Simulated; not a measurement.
# How many bands does the GW gap of SnPHO3 (Cc) need?

How do accuracy and time trade against each other in G0W0 on SnPHO3 (Cc)?

Program: an electronic-structure code. Level of theory: G0W0 on PBE, plane waves, PAW; PAW set soft_1. Results are calculated unless marked as measured.

## (1) Set-up

It takes space group Cc (No. 9, monoclinic). Conventional cell: a = 7.076 Å, b = 12.347 Å, c = 4.682 Å, α = 90.00°, β = 120.93°, γ = 90.00°. Nearest to Sn lie 3 O at 2.17 to 2.24 Å. H has 1 P at 1.41 Å nearest. Nearest to P lie 1 H at 1.41 Å and 3 O at 1.54 to 1.55 Å. Nearest to O lie 1 P at 1.54 Å and 1 Sn at 2.24 Å. Nearest to O lie 1 P at 1.54 Å and 1 Sn at 2.17 Å. O has 1 P at 1.55 Å and 1 Sn at 2.19 Å nearest. Farther neighbours and most contacts between anions are not listed.

As a file:

```cif
data_structure
_symmetry_space_group_name_H-M 'Cc'
_symmetry_Int_Tables_number 9
_cell_length_a 7.0757
_cell_length_b 12.3468
_cell_length_c 4.6819
_cell_angle_alpha 90.000
_cell_angle_beta 120.930
_cell_angle_gamma 90.000
_cell_volume 350.86
loop_
_atom_site_label
_atom_site_type_symbol
_atom_site_symmetry_multiplicity
_atom_site_Wyckoff_symbol
_atom_site_fract_x
_atom_site_fract_y
_atom_site_fract_z
_atom_site_occupancy
Sn1 Sn 4 a 0.10387 0.86149 0.05869 1
H1 H 4 a 0.64275 0.94471 0.10307 1
P1 P 4 a 0.49784 0.86354 0.89107 1
O1 O 4 a 0.31514 0.92218 0.58094 1
O2 O 4 a 0.64560 0.78876 0.82601 1
O3 O 4 a 0.40443 0.80330 0.08335 1
```

Geometry: measured cell, ions relaxed with PBE. The runs that relaxed it are not among those shown.

## (2) 132 empty bands, screening to 48 eV

Now the one-shot GW correction: screening in the RPA, then the self-energy of the levels asked for. This step takes PAW set soft_1 files.

The input, input.yaml:

```yaml
crystal:
  lattice:
    - [3.53785, -6.1734, 0.0]
    - [3.53785, 6.1734, 0.0]
    - [-2.4064519505, 0.0, 4.0161146174]
  atoms:
    - { symbol: Sn, position: [0.0346348397, 0.7576168482, 0.9413116492] }
    - { symbol: Sn, position: [0.7576168482, 0.0346348397, 0.4413116492] }
    - { symbol: H, position: [0.4125363365, 0.3019608886, 0.896928282] }
    - { symbol: H, position: [0.3019608886, 0.4125363365, 0.396928282] }
    - { symbol: P, position: [0.6386177545, 0.3656956079, 0.108934328] }
    - { symbol: P, position: [0.3656956079, 0.6386177545, 0.608934328] }
    - { symbol: O, position: [0.762687513, 0.6070401173, 0.4190579079] }
    - { symbol: O, position: [0.6070401173, 0.762687513, 0.9190579079] }
    - { symbol: O, position: [0.5656347291, 0.1431609431, 0.173991049] }
    - { symbol: O, position: [0.1431609431, 0.5656347291, 0.673991049] }
    - { symbol: O, position: [0.7922713772, 0.3988630448, 0.916646784] }
    - { symbol: O, position: [0.3988630448, 0.7922713772, 0.416646784] }
kpoints:
  mp_grid: { grid: [2, 2, 4] }
hamiltonian:
  xc: pbe
  pseudopotentials: { kind: paw, paw: { folder: soft_1 } }
scf:
  occupations: { method: fixed }
gw:
  n_empty_bands: 132
  ecut_chi: 48
  qp_bands: [v4, c4]
  qp_kpoints: band_edges
  screening: { model: contour_deformation }
```

Run with:

```
> dft run input.yaml --threads 2 --pin off --max-ram 92160MiB --backend cuda --events-out ev --progress --plain --runs-dir out --devices 1 --max-vram 13GiB
```

Numbers of over 12 decimals in the logs are rounded to 6 here.

Log:

```text
GPUs: using 1 of 1 available (devices: 1).
Engine: dft, x86_64-unknown-linux-gnu
Pseudopotentials: kind: paw
Pseudopotential: Sn, paw, valence charge 14, recommended cutoff 420 eV (normal), soft_1/Sn.paw
Pseudopotential: H, paw, valence charge 1, recommended cutoff 420 eV (normal), soft_1/H.paw
Pseudopotential: P, paw, valence charge 5, recommended cutoff 420 eV (normal), soft_1/P.paw
Pseudopotential: O, paw, valence charge 6, recommended cutoff 420 eV (normal), soft_1/O.paw
Functional definition: PBE
  parameter kappa = 0.804
  parameter beta = 0.066725
  exchange = pbe_x(kappa = kappa, mu = beta*pi^2/3)
  correlation = pbe_c(beta = beta)
device memory: the entry about to start is reckoned to put 2.1 GiB on a device that reports 46.6 GiB free (of which the cap on the GPU budget leaves the run 13.0 GiB)
GPU FFT provider: cuFFT
GPU libraries: cuBLAS 13.8.2, cuFFT 12.4.0, cuSOLVER 12.3.4
Crystal: 12 atoms, lattice volume = 175.428 Å³
Basis set: ecut = 420 eV, 3423 PW (Γ)
Bands: 50, of which v1, the nominal top of the filled ones, is band 38 counted from 1 (37 counted from 0)
Symmetry: 2 space group operations
Space group: Cc (ITA 9), of the structure as read, at distance tolerance 5.6e-5 Å
k-points: 9 of 16 (time reversal used)
Non-local potential: Sn, projectors of the file, l = 0: 2, l = 1: 2, l = 2: 2, l = 3: 1
Non-local potential: H, projectors of the file, l = 0: 2, l = 1: 1
Non-local potential: P, projectors of the file, l = 0: 2, l = 1: 2, l = 2: 1
Non-local potential: O, projectors of the file, l = 0: 2, l = 1: 2, l = 2: 1
PAW form: soft (Blöchl's): semilocal exchange-correlation on the pseudo side does not see the compensation charge
PAW one-centre angular grid: Sn, 590 points (default); XC on 64 Gauss nodes
PAW one-centre angular grid: H, 110 points (default); XC on 64 Gauss nodes
PAW one-centre angular grid: P, 110 points (default); XC on 64 Gauss nodes
PAW one-centre angular grid: O, 110 points (default); XC on 64 Gauss nodes
Initial density: superposition of atomic densities (chi_scale 0.1, normalization cell, long waves kept (reshape's long-wave potential 0.29 eV rms))
Initial wavefunctions: pseudopotential atomic-orbital guess
GPU buffer pool allocated for 73728 grid points (all kernels)
GPU transforms: local potential and band sums: pruned to the plane-wave sphere, on 48×48×32
Functional: x = pbe(κ = 0.804, μ = 0.219515), c = pbe(β = 0.066725)
SCF iter   1: F=—  HF=-17002.346185 eV  |F-HF|=—  |Δ(HF+E_count)|=         —  Δρ=7.79e-2  dr2=9.51e0  ethr=3.10e-3  ⟨swp⟩=5.0  Hψ=1792  notcnv=0  defer=78
preconditioner: auto → Resta (q_TF=auto, 2.373 Å⁻¹)  ε∞=2.9  [insulator: Δε(μ)=3.884 eV  Ē_g=17.947 eV  n_scr=42 (ndim 8)  ℏωp=24.4 eV  f_vac=0.044  ε∞_Penn≈2.9]
SCF iter   2: F=—  HF=-16999.949198 eV  |F-HF|=—  |Δ(HF+E_count)|=    2.40e0  Δρ=3.60e-2  dr2=1.68e0  ethr=3.10e-3  ⟨swp⟩=3.0  Hψ=945  notcnv=0  defer=85
SCF iter   3: F=—  HF=-16999.610321 eV  |F-HF|=—  |Δ(HF+E_count)|=   3.39e-1  Δρ=1.45e-2  dr2=3.39e-1  ethr=2.21e-3  ⟨swp⟩=3.8  Hψ=791  notcnv=0  defer=90
SCF iter   4: F=—  HF=-16999.555424 eV  |F-HF|=—  |Δ(HF+E_count)|=   5.49e-2  Δρ=3.55e-3  dr2=1.79e-2  ethr=4.46e-4  ⟨swp⟩=2.3  Hψ=755  notcnv=0  defer=90
SCF iter   5: F=—  HF=-16999.562266 eV  |F-HF|=—  |Δ(HF+E_count)|=   6.84e-3  Δρ=1.06e-3  dr2=1.89e-3  ethr=2.36e-5  ⟨swp⟩=3.0  Hψ=641  notcnv=0  defer=90
SCF iter   6: F=—  HF=-16999.563985 eV  |F-HF|=—  |Δ(HF+E_count)|=   1.72e-3  Δρ=9.17e-4  dr2=1.27e-3  ethr=2.49e-6  ⟨swp⟩=3.0  Hψ=712  notcnv=0  defer=90
SCF iter   7: F=—  HF=-16999.563984 eV  |F-HF|=—  |Δ(HF+E_count)|=   1.53e-6  Δρ=1.70e-4  dr2=4.43e-5  ethr=1.68e-6  ⟨swp⟩=2.1  Hψ=615  notcnv=0  defer=90
SCF iter   8: F=—  HF=-16999.564060 eV  |F-HF|=—  |Δ(HF+E_count)|=   7.62e-5  Δρ=3.64e-5  dr2=2.59e-6  ethr=5.83e-8  ⟨swp⟩=2.7  Hψ=683  notcnv=0  defer=84
SCF iter   9: F=—  HF=-16999.564066 eV  |F-HF|=—  |Δ(HF+E_count)|=   6.66e-6  Δρ=1.44e-5  dr2=3.30e-7  ethr=3.41e-9  ⟨swp⟩=3.0  Hψ=761  notcnv=0  defer=85
SCF iter  10: F=—  HF=-16999.564067 eV  |F-HF|=—  |Δ(HF+E_count)|=   2.64e-7  Δρ=1.27e-5  dr2=2.21e-7  ethr=1.32e-10  ⟨swp⟩=16.0  Hψ=2463  notcnv=0
SCF iter  11: F=-16999.564067 eV  HF=-16999.564067 eV  |F-HF|=4.89e-9  |Δ(HF+E_count)|=   1.71e-8  Δρ=1.84e-6  dr2=6.44e-9  ethr=1.32e-10  ⟨swp⟩=1.8  Hψ=1068  notcnv=0
SCF 1 converged in 11 iterations: F = -16999.564067 eV  dr2 = 6.44e-9
  greatest PAW one-centre occupation: 0.993 electrons in one spin orbital (limit 2), on the Sn atom at site 1 (counted from 0), in its partial waves of l = 2
device memory: the entry about to start is reckoned to put 2.6 GiB on a device that reports 47.1 GiB free (of which the cap on the GPU budget leaves the run 13.0 GiB)
NSCF: frozen V_eff on 9 k-points
the band table was solved once the SCF had ended and its energy, with any forces and stress, was formed, with the checks that follow a solve (1846 applications of the Hamiltonian). They found nothing against the state; the energy, forces and stress were not computed again (output.eigenvalues in the input reference)
device memory: the entry about to start is reckoned to put 3.0 GiB on a device that reports 47.2 GiB free (of which the cap on the GPU budget leaves the run 13.0 GiB)
NSCF: frozen V_eff on 9 k-points
G₀W₀ screening: q 1/9
[... further progress lines ...]
device memory: the entry about to start is reckoned to put 0.9 GiB on a device that reports 46.9 GiB free (of which the cap on the GPU budget leaves the run 13.0 GiB)
NSCF: frozen V_eff on 1 k-points
device memory: the entry about to start is reckoned to put 0.9 GiB on a device that reports 46.9 GiB free (of which the cap on the GPU budget leaves the run 13.0 GiB)
NSCF: frozen V_eff on 1 k-points
device memory: the entry about to start is reckoned to put 0.9 GiB on a device that reports 46.9 GiB free (of which the cap on the GPU budget leaves the run 13.0 GiB)
NSCF: frozen V_eff on 1 k-points
device memory: the entry about to start is reckoned to put 0.8 GiB on a device that reports 48.1 GiB free (of which the cap on the GPU budget leaves the run 13.0 GiB)
NSCF: frozen V_eff on 1 k-points
SCF converged after 11 iterations
Free energy (F): -16999.564067 eV
Harris-Foulkes:  -16999.564067 eV  (|F-HF|=4.89e-9)
Internal energy: -16999.564067 eV  (E = F + TS)
E sigma→0 (E₀):  -16999.564067 eV
Fermi energy:    4.551416 eV
--- Per-component energies (eV) ---
  E_band       = -466.078454
  E_kinetic    = 1532.912107
  E_local      = -6093.872515  (includes V_loc(G=0)·N_el)
  E_nonlocal   = 665.668801
  E_hartree    = 2604.420075
  E_xc         = -848.729457
  E_vxc        = -857.810431  (∫ρ·V_xc dr)
  E_paw        = -10831.572988  (= ΣΔE_a)
  E_vpaw       = -921.822138  (= ΣTr[D̂ρ^β])
  E_aug_tail   = 0.003085  (compensation charges beyond the density's cutoff)
  E_ewald      = -4028.393175
  E_smearing   = -0.000000  (= −TS)
  E_closure    = 0.000000  (closes the sum)
  Σ components = -16999.564067   (vs F -16999.564067, Δ=0.00e0)
--- Band table (eV; the first three rows and the last of 9) ---
  k-point 0: bands = [... 34 lower, 2.7989, 2.8935, 3.7145, 4.5514, 8.3251, 9.5656, 9.6377, 9.8452, ... 8 higher]
  k-point 1: bands = [... 34 lower, 2.7632, 3.1447, 3.5445, 4.2663, 8.3206, 8.9760, 9.6202, 10.2104, ... 8 higher]
  k-point 2: bands = [... 34 lower, 3.1615, 3.1615, 3.7258, 3.7258, 8.1476, 8.1476, 10.0584, 10.0584, ... 8 higher]
  k-point 8: bands = [... 34 lower, 3.1697, 3.1697, 3.7717, 3.7717, 8.2024, 8.2024, 9.5552, 9.5552, ... 8 higher]
--- G₀W₀: contour deformation, 5 samples at zero and on the imaginary axis and 1 off it, 16 q-points, 132 empty bands' worth ---
  eigenvalues of the whole cell's RPA ε∞ on this k-mesh (on a slab, of 1 + 4πα/V) = 3.3073, 3.4361, 3.4794; static W/v taken at q = 0 is 0.292711
  gw.qp_kpoints: band_edges: 9 of 9 stored k-points solved, in 1 pass; an edge of the gap read off the rows below is read off those points alone
    ik  band        ε_KS         Σx   Σc(E_QP)       V_xc       Z   E_QP_lin       E_QP  E_QP is
     0    35      2.7989   -24.4958     4.5104   -19.1733  0.7688     1.9762     1.9869  root
     0    36      2.8935   -25.5053     4.9024   -19.7891  0.7594     2.0682     2.0797  root
     0    37      3.7145   -21.8878     3.2896   -17.8594  0.7862     2.9684     2.9757  root
     0    38      4.5514   -20.5090     2.4009   -17.5610  0.7967     4.0011     4.0043  root
     0    39      8.3251    -7.6778    -3.2991   -11.9599  0.8243     9.3190     9.3080  root
     0    40      9.5656    -9.4009    -3.3479   -13.9841  0.8103    10.8214    10.8008  root
     0    41      9.6377    -7.0314    -3.5383   -11.6809  0.8166    10.7661    10.7489  root
     0    42      9.8452    -8.6485    -3.4530   -13.3347  0.8098    11.1002    11.0783  root
     1    35      2.7632   -24.7850     4.6396   -19.3138  0.7641     1.9197     1.9316  root
     1    36      3.1447   -25.0706     4.6344   -19.6577  0.7644     2.3562     2.3662  root
     1    37      3.5445   -21.6340     3.2776   -17.6021  0.7844     2.7823     2.7902  root
     1    38      4.2663   -20.5917     2.5639   -17.4231  0.7942     3.6575     3.6617  root
     1    39      8.3206    -8.0308    -3.2853   -12.3324  0.8220     9.3486     9.3368  root
     1    40      8.9760    -7.6172    -3.2261   -11.8324  0.8153     9.9776     9.9651  root
     1    41      9.6202    -8.5132    -3.4546   -13.1867  0.8139    10.8592    10.8391  root
     1    42     10.2104    -8.8604    -3.4800   -13.6165  0.8129    11.5093    11.4864  root
     2    35      3.1615   -24.9994     4.5247   -19.7163  0.7656     2.3938     2.4031  root
     2    36      3.1615   -24.9994     4.5247   -19.7163  0.7656     2.3938     2.4031  root
     2    37      3.7258   -21.1298     2.9788   -17.4457  0.7873     3.0141     3.0206  root
     2    38      3.7258   -21.1298     2.9788   -17.4457  0.7873     3.0141     3.0206  root
     2    39      8.1476    -7.6819    -3.0959   -11.6936  0.8222     9.0726     9.0633  root
     2    40      8.1476    -7.6819    -3.0959   -11.6936  0.8222     9.0726     9.0633  root
     2    41     10.0584    -8.5847    -3.4814   -13.3178  0.8128    11.3317    11.3100  root
     2    42     10.0584    -8.5847    -3.4814   -13.3178  0.8128    11.3317    11.3100  root
[...]
8    35      3.1697   -24.9908     4.5912   -19.6156  0.7662     2.3757     2.3857  root
     8    36      3.1697   -24.9908     4.5912   -19.6156  0.7662     2.3757     2.3857  root
     8    37      3.7717   -20.8986     2.8293   -17.3880  0.7891     3.0845     3.0904  root
     8    38      3.7717   -20.8986     2.8293   -17.3880  0.7891     3.0845     3.0904  root
     8    39      8.2024    -7.5587    -3.1015   -11.5546  0.8235     9.1056     9.0968  root
     8    40      8.2024    -7.5587    -3.1015   -11.5546  0.8235     9.1056     9.0968  root
     8    41      9.5552    -8.3409    -3.4579   -12.9724  0.8152    10.7474    10.7288  root
     8    42      9.5552    -8.3409    -3.4579   -12.9724  0.8152    10.7474    10.7288  root
```

The job ended after 8.6 s (1 × NVIDIA H100 80GB HBM3 (shared by 6 runs) with 2 threads of AMD EPYC 7R13 (Zen 3), shared host; peak memory 1.2 GiB; 8.2 s of CPU time).

Reading the cycles: dr2 is the Hartree energy of the density residual (eV), the measure of convergence; HF is the Harris–Foulkes estimate of the energy, which meets the free energy F at convergence.

This step gave:

```yaml
bands_summed: 170
rpa_eps_infinity_on_this_mesh_eigenvalues: 3.307, 3.436, 3.479
plane_waves_in_the_screening_matrix: 131
q_points_in_the_mesh: 16
g0w0_gap_on_the_mesh: 5.059 eV
k_of_the_valence_top: 0, 0, 0
k_of_the_conduction_bottom: 0, 0, -0.5
starting_gap_on_the_mesh: 3.596 eV
z_at_the_valence_top: 0.7967
z_at_the_conduction_bottom: 0.8222
least_direct_g0w0_gap_on_the_computed_points: 5.304 eV
```

The gap on the mesh goes from 3.60 eV to 5.06 eV, a correction of +1.46 eV. Between the two edge states, bare exchange in place of the xc potential would open the gap by 6.96 eV, and correlation takes back 5.50 eV.

## (3) 374 empty bands, screening to 96 eV

Another rung: the empty bands reach about as high as the screening cutoff, so the two stay in balance.

input.yaml, as its differences from that of step 2:

```diff
@@ -26,4 +26,4 @@
 gw:
-  n_empty_bands: 132
-  ecut_chi: 48
+  n_empty_bands: 374
+  ecut_chi: 96
   qp_bands: [v4, c4]
```

Log:

```text
GPUs: using 1 of 1 available (devices: 1).
[...]
GPU FFT provider: cuFFT
GPU libraries: cuBLAS 13.8.2, cuFFT 12.4.0, cuSOLVER 12.3.4
Crystal: 12 atoms, lattice volume = 175.428 Å³
Basis set: ecut = 420 eV, 3423 PW (Γ)
Bands: 50, of which v1, the nominal top of the filled ones, is band 38 counted from 1 (37 counted from 0)
Symmetry: 2 space group operations
[...]
k-points: 9 of 16 (time reversal used)
[...]
GPU buffer pool allocated for 73728 grid points (all kernels)
[...]
SCF iter   1: F=—  HF=-17002.346185 eV  |F-HF|=—  |Δ(HF+E_count)|=         —  Δρ=7.79e-2  dr2=9.51e0  ethr=3.10e-3  ⟨swp⟩=5.0  Hψ=1792  notcnv=0  defer=78
[...]
SCF iter  11: F=-16999.564067 eV  HF=-16999.564067 eV  |F-HF|=4.89e-9  |Δ(HF+E_count)|=   1.71e-8  Δρ=1.84e-6  dr2=6.44e-9  ethr=1.32e-10  ⟨swp⟩=1.8  Hψ=1068  notcnv=0
SCF 1 converged in 11 iterations: F = -16999.564067 eV  dr2 = 6.44e-9
[...]
NSCF: frozen V_eff on 9 k-points
[...]
G₀W₀ screening: q 1/9
[... further progress lines ...]
[...]
SCF converged after 11 iterations
Free energy (F): -16999.564067 eV
[...]
Internal energy: -16999.564067 eV  (E = F + TS)
E sigma→0 (E₀):  -16999.564067 eV
Fermi energy:    4.551416 eV
[...]
--- Band table (eV; the first three rows and the last of 9) ---
  k-point 0: bands = [... 34 lower, 2.7989, 2.8935, 3.7145, 4.5514, 8.3251, 9.5656, 9.6377, 9.8452, ... 8 higher]
  k-point 1: bands = [... 34 lower, 2.7632, 3.1447, 3.5445, 4.2663, 8.3206, 8.9760, 9.6202, 10.2104, ... 8 higher]
  k-point 2: bands = [... 34 lower, 3.1615, 3.1615, 3.7258, 3.7258, 8.1476, 8.1476, 10.0584, 10.0584, ... 8 higher]
  k-point 8: bands = [... 34 lower, 3.1697, 3.1697, 3.7717, 3.7717, 8.2024, 8.2024, 9.5552, 9.5552, ... 8 higher]
[...]
0    35      2.7989   -24.4958     4.3079   -19.1733  0.7612     1.7676     1.7844  root
     0    36      2.8935   -25.5053     4.7531   -19.7891  0.7520     1.9144     1.9305  root
     0    37      3.7145   -21.8878     3.0232   -17.8594  0.7792     2.6955     2.7093  root
     0    38      4.5514   -20.5090     2.0592   -17.5610  0.7911     3.6540     3.6627  root
     0    39      8.3251    -7.6778    -3.5176   -11.9599  0.8214     9.0960     9.0896  root
     0    40      9.5656    -9.4009    -3.6168   -13.9841  0.8062    10.5439    10.5320  root
     0    41      9.6377    -7.0314    -3.8216   -11.6809  0.8143    10.4747    10.4656  root
     0    42      9.8452    -8.6485    -3.7339   -13.3347  0.8059    10.8099    10.7975  root
[...]
8    39      8.2024    -7.5587    -3.3096   -11.5546  0.8206     8.8937     8.8887  root
     8    40      8.2024    -7.5587    -3.3096   -11.5546  0.8206     8.8937     8.8887  root
     8    41      9.5552    -8.3409    -3.7098   -12.9724  0.8115    10.4878    10.4769  root
     8    42      9.5552    -8.3409    -3.7098   -12.9724  0.8115    10.4878    10.4769  root
```

It took 18 s on 1 × NVIDIA H100 80GB HBM3 (shared by 6 runs) with 2 threads; peak memory 1.5 GiB; 22 s of CPU time.

This step gave:

| Property | Result |
| --- | --- |
| bands summed | 412 |
| RPA ε∞ on this mesh (eigenvalues) | 3.290, 3.411, 3.461 |
| plane waves in the screening matrix | 371 |
| q-points in the mesh | 16 |
| G0W0 gap on the mesh | 5.179 eV |
| k of the valence top | 0, 0, 0 |
| k of the conduction bottom | 0, 0, -0.5 |
| starting gap on the mesh | 3.596 eV |
| Z at the valence top | 0.7911 |
| Z at the conduction bottom | 0.8194 |
| least direct G0W0 gap on the computed points | 5.427 eV |

Against the run with 2×2×4 mesh, 132 empty bands, screening to 48 eV, PAW set soft_1 files, the gap moves by +0.12 eV.

## (4) 806 empty bands, screening to 160 eV

input.yaml, as its differences from that of step 3:

```diff
@@ -26,4 +26,4 @@
 gw:
-  n_empty_bands: 374
-  ecut_chi: 96
+  n_empty_bands: 806
+  ecut_chi: 160.0
   qp_bands: [v4, c4]
```

Log:

```text
GPUs: using 1 of 1 available (devices: 1).
[...]
GPU FFT provider: cuFFT
GPU libraries: cuBLAS 13.8.2, cuFFT 12.4.0, cuSOLVER 12.3.4
Crystal: 12 atoms, lattice volume = 175.428 Å³
Basis set: ecut = 420 eV, 3423 PW (Γ)
Bands: 50, of which v1, the nominal top of the filled ones, is band 38 counted from 1 (37 counted from 0)
Symmetry: 2 space group operations
[...]
k-points: 9 of 16 (time reversal used)
[...]
0    42      9.8452    -8.6485    -3.8896   -13.3347  0.8047    10.6501    10.6417  root
[...]
8    39      8.2024    -7.5587    -3.4241   -11.5546  0.8196     8.7776     8.7742  root
     8    40      8.2024    -7.5587    -3.4241   -11.5546  0.8196     8.7776     8.7742  root
     8    41      9.5552    -8.3409    -3.8496   -12.9724  0.8103    10.3448    10.3371  root
     8    42      9.5552    -8.3409    -3.8496   -12.9724  0.8103    10.3448    10.3371  root
[key lines of the parts left out:]
SCF converged after 11 iterations
Free energy (F): -16999.564067 eV
Fermi energy:    4.551416 eV
```

The job ended after 31 s (1 × NVIDIA H100 80GB HBM3 (shared by 6 runs) with 2 threads; peak memory 2.3 GiB; 39 s of CPU time).

Numbers from this step:

```
bands summed                                 : 844
RPA ε∞ on this mesh (eigenvalues)            : 3.268, 3.390, 3.436
plane waves in the screening matrix          : 825
G0W0 gap on the mesh                         : 5.296 eV
k of the valence top                         : 0, 0, 0
k of the conduction bottom                   : 0, 0, -0.5
starting gap on the mesh                     : 3.596 eV
least direct G0W0 gap on the computed points : 5.549 eV
```

Against the run with 2×2×4 mesh, 374 empty bands, screening to 96 eV, PAW set soft_1 files, the gap moves by +0.12 eV.

(Part 1 of 2 ends here.)

[Paths, hosts, dates, memory and timing lines, banners, echoed tables and standing remarks are left out of the program output.]

[Logs are printed without paths, hosts, clocks, repeated set-up lines and the standing remarks that a program may print on its own settings, such as how far it seeks lower states.]

[Runs of the session that timed out or met a known fault of the program may be left out.]

[Cells called generated may have been cut or substituted from an entry of the Crystallography Open Database or the Materials Project.]

[Hosts, paths, dates, database ids (printed as entryN), source tags and the programs' standing remarks are cut or masked in the printed files.]
